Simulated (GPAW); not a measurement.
# Energy-loss spectra of CdTe at finite momentum

What would EELS show for CdTe at finite q? The cell comes from an older database entry, whose edges can differ from later determinations, mostly by under a per cent.

Main program and level: GPAW 26.7.0; DFT, LDA, plane-wave PAW (GPAW data sets), scalar-relativistic, RPA, finite momentum transfer.

The database entry behind the starting cell differs from later determinations by our own check (an axis about 1.1 % short against later determinations), so it need not match the best structure at ambient conditions.

## (1) Starting point

The structure is cubic, space group F-43m (No. 216). Conventional cell: a = 6.410 Å, b = 6.410 Å, c = 6.410 Å, α = 90.00°, β = 90.00°, γ = 90.00°. Te has 4 Cd at 2.78 Å nearest. Nearest to Cd lie 4 Te at 2.78 Å. Farther neighbours and most contacts between anions are not listed.

## (2) Ground state

First the ground state: is it a metal or has it a gap?

This step: DFT, LDA, plane-wave PAW (GPAW data sets), scalar-relativistic, ground state (GPAW 26.7.0).

Input file gs.py:

```python
from ase import Atoms
from ase.dft.bandgap import bandgap
from gpaw import GPAW, PW, FermiDirac

atoms = Atoms(['Te', 'Cd'],
              cell=[[0.00000000, 3.20500000, 3.20500000],
                    [3.20500000, 0.00000000, 3.20500000],
                    [3.20500000, 3.20500000, 0.00000000]],
              scaled_positions=[[0.75000000, 0.75000000, 0.75000000],
                                [0.00000000, 0.00000000, 0.00000000]],
              pbc=[True, True, True])
atoms.calc = GPAW(mode=PW(450), xc='LDA', kpts={'size': (6, 6, 6), 'gamma': True},
                  occupations=FermiDirac(0.05), maxiter=150, txt='gs.txt')
print('energy (eV)', atoms.get_potential_energy())
print('Fermi level (eV)', atoms.calc.get_fermi_level())
print('valence electrons', atoms.calc.get_number_of_electrons())
print('gap (eV)', bandgap(atoms.calc, output=None)[0])
print('direct gap (eV)', bandgap(atoms.calc, direct=True, output=None)[0])
atoms.calc.write('gs.gpw')
```

Run with:

```console
OMP_NUM_THREADS=1 python gs.py
```

Numbers of over 12 decimals in the logs are rounded to 6 here.

Output:

```text
__  _  _
 | _ |_)|_||  |
 |__||  | ||/\| - 26.7.0

Versions:
  Python: 3.12.14
  ASE:    3.29.0
  Numpy:  2.5.5
  Scipy:  1.18.1
  Libxc:  7.0.0

Input parameters:
  mode=PW(ecut=450.000000),
  kpts=MonkhorstPack(size=(6, 6, 6), gamma=True),
  maxiter=150,
  occupations=Occupations(name='fermi-dirac', width=0.05, fixmagmom=False),
  xc=XC(name='LDA')

Diagonalizing LCAO Hamiltonian
Converting LCAO to pw mode

[...]
|          1 |        -4.573 |     2.000 |
|          2 |        -4.573 |     2.000 |
[...]
|         11 |         8.267 |     0.000 |
|         12 |         8.267 |     0.000 |

Gap: 0.608 eV
Transition (v -> c):
  (s=0, k=0, n=8, [0.00, 0.00, 0.00]) -> (s=0, k=0, n=9, [0.00, 0.00, 0.00])
No difference between direct/indirect transitions

--- standard output ---
energy (eV) -6.296812
Fermi level (eV) 4.109931
valence electrons 18.0
gap (eV) 0.608016
direct gap (eV) 0.608016
[key lines of the parts left out:]
Converged in 8 steps
Free energy:      -6.296825
dipole moment: (-16.657093, -16.657093, -16.657093)  # |e|*Ang
```

Wall time 5.4 s (1 thread of Arm Neoverse V2, shared host); peak memory 0.14 GiB.

Numbers from this step:

| Quantity | Value |
| --- | --- |
| energy | -6.297 eV |
| Fermi energy | 4.110 eV |
| gap on the k-mesh | 0.6080 eV |
| direct gap on the mesh | 0.6080 eV |
| electrons | 18 |

There is a gap, 0.61 eV on this mesh (points off the mesh can give less).

## (3) Bands for the response

The response needs many more empty bands than the density does.

This step: DFT, LDA, plane-wave PAW (GPAW data sets), scalar-relativistic, bands at fixed density (GPAW 26.7.0).

Input file nscf.py:

```python
from ase.dft.bandgap import bandgap
from gpaw import GPAW, FermiDirac

calc = GPAW('gs.gpw').fixed_density(kpts={'size': (12, 12, 12), 'gamma': True}, nbands=48, convergence={'bands': 42},
                                    occupations=FermiDirac(0.001), txt='nscf.txt')
print('gap (eV)', bandgap(calc, output=None)[0])
print('direct gap (eV)', bandgap(calc, direct=True, output=None)[0])
print('top band over the Fermi level (eV)', min(calc.get_eigenvalues(kpt=k)[41] for k in range(len(calc.get_ibz_k_points()))) - calc.get_fermi_level())
calc.write('full.gpw', mode='all')
```

Run with:

```console
OMP_NUM_THREADS=1 python nscf.py
```

Output:

```text
Diagonalizing LCAO Hamiltonian
Converting LCAO to pw mode
convergence criteria:
- Maximum integral of absolute [eigenst]ate change: 4e-08 eV^2 / valence electron
maximum number of iterations: 150

SCF iterations
|iter     |      energy | eigst |  dens |
|iter:   1||             | +3.67 |       |
|iter:   2||             | +2.31 |       |
|iter:   3||             | +1.36 |       |
[...]
|iter:  13||             | -6.40 |       |
|iter:  14||             | -7.02 |       |
|iter:  15||             | -7.50c|       |
SCF steps: 15
  __  _  _
 | _ |_)|_||  |
 |__||  | ||/\| - 26.7.0

Versions:
  Python: 3.12.14
  ASE:    3.29.0
  Numpy:  2.5.5
  Scipy:  1.18.1
  Libxc:  7.0.0

Input parameters:
  mode=PW(ecut=450.000000),
  convergence={'bands': 42},
  gpts=array([24, 24, 24]),
  kpts=MonkhorstPack(size=(12, 12, 12), gamma=True),
  maxiter=150,
  nbands=48,
  occupations=Occupations(name='fermi-dirac', width=0.001, fixmagmom=False),
  parallel={},
  xc=XC(name='LDA')

--- standard output ---
gap (eV) 0.608016
direct gap (eV) 0.608016
top band over the Fermi level (eV) 29.976780
```

Run time: 2 min. Hardware: 1 thread; peak memory 0.25 GiB.

## (4) Loss at finite momentum

The inverse dielectric function at finite momentum is what electrons and inelastic X-rays measure.

This step: DFT, LDA, plane-wave PAW (GPAW data sets), scalar-relativistic, RPA, finite momentum transfer (GPAW 26.7.0).

Input file eels.py:

```python
import numpy as np
from gpaw.response.df import DielectricFunction

df = DielectricFunction('full.gpw', frequencies={'type': 'nonlinear', 'domega0': 0.03, 'omega2': 8},
                        ecut=50,
                        eta=0.15,
                        nbands=42,
                        txt='df.txt')
for i, q_c in enumerate([[0.0000000000, 0.0000000000, 0.0833333333], [0.0000000000, 0.0000000000, 0.2500000000], [0.0000000000, 0.0000000000, 0.5000000000]]):
    df.get_eels_spectrum(xc='RPA', q_c=np.array(q_c), filename=f'eels_{i}.csv')
```

Run with:

```console
OMP_NUM_THREADS=1 python eels.py
```

Output:

```text
Using integrator: PointIntegrator
NonLinearFrequencyDescriptor(from 0.000 to 44.848 eV, 451 points)
Nonperiodic BCs:  [False False False]
Using integrator: PointIntegrator
NonLinearFrequencyDescriptor(from 0.000 to 44.848 eV, 451 points)
Nonperiodic BCs:  [False False False]

Calculating chi0 body with:
    Ground state adapter containing:
    Number of spins: 1
    Number of kpoints: 1728
    Number of irreducible kpoints: 72
    Number of completely occupied states: 9
    Number of partially occupied states: 9

    Linear response parametrization:
    q_c: [0.0, 0.0, 0.0833333333]
    Number of frequency points: 451
    Planewave cutoff: 50.0
    Number of bands: 42
    Number of planewaves: 59
    Broadening (eta): 0.15

Integrating chi0 body.

Symmetries of q_c:
    Direct symmetries (Uq -> q): 6
    Indirect symmetries (TUq -> q): 0
In total 6 allowed symmetries.

364 groups of equivalent kpoints. 78.935185% reduction.

Integral kind: spectral function
```

The job ended after 70 s (1 thread; peak memory 0.3 GiB).

Read-outs, printed or worked out from the files:

- centre of weight of the strongest loss peak in the window: 14.18 eV

The momentum lies along (0.58, 0.58, -0.58); shown as far as the bands summed reach, 30 eV; sum at mesh points, not converged in k. Table of loss function −Im 1/ε(q,E) by energy loss; read off at these points:

```tsv
energy loss (eV)	q = 0.14 Å⁻¹	q = 0.42 Å⁻¹	q = 0.85 Å⁻¹
0.0	0	0	0
1.0	0.00558	0.00199	0.00120
2.0	0.0251	0.00701	0.00340
3.0	0.0739	0.0263	0.00974
4.0	0.0819	0.0707	0.0300
5.0	0.129	0.0985	0.0688
6.0	0.156	0.161	0.0976
7.0	0.203	0.166	0.146
8.0	0.309	0.293	0.185
9.0	0.489	0.435	0.235
10.0	0.741	0.569	0.337
11.0	0.971	0.775	0.552
12.0	1.31	1.10	0.488
12.3	1.44	1.22	0.519
13.0	1.34	1.10	0.543
14.0	1.36	1.17	0.694
15.0	1.52	1.38	0.959
15.1	1.55	1.41	0.971
15.3	1.49	1.46	0.977
16.0	1.12	1.22	0.998
16.2	1.21	1.21	0.957
17.0	1.12	1.23	1.14
17.5	0.891	1.09	1.26
18.0	0.804	0.916	1.09
19.0	0.795	0.841	0.873
20.0	0.821	0.812	0.846
21.0	0.771	0.776	0.929
22.0	0.643	0.652	0.770
23.0	0.606	0.596	0.691
24.0	0.546	0.567	0.630
25.0	0.512	0.516	0.570
26.0	0.415	0.407	0.467
27.0	0.424	0.402	0.408
28.0	0.413	0.404	0.410
29.0	0.379	0.372	0.378
```

The loss function −Im 1/ε(q,E) (q = 0.14 Å⁻¹) has its highest peak at 15.1 eV.

## (5) Summary of results

| Property | Result |
| --- | --- |
| centre of weight of the strongest loss peak in the window (loss at finite momentum, q = 0.14 per Å) | 14.2 eV |

What this shows: At q = 0.14 Å⁻¹ the loss function has distinct maxima near 12.3 eV, 12.9 eV, 14.5 eV and 15.1 eV. Heights and fine structure depend on the k-mesh and the broadening typed. Spin-orbit coupling is left out although heavy atoms are present. The window ends at 30 eV, and stronger loss can lie above it. Excitons are missing, and the LDA gap sets the onset of loss too low as a rule. Besides steps told in other documents, this task had 2 runs with a known fault of program or setting; those not told in a step above aren't shown.

[Machine, clock and banner lines and Python warnings are left out of the logs.]

[Logs are printed without paths, hosts, clocks, repeated set-up lines and the standing remarks that a program may print on its own settings, such as how far it seeks lower states.]

[Hosts, paths, dates, database ids (printed as entryN), source tags and the programs' standing remarks are cut or masked in the printed files.]
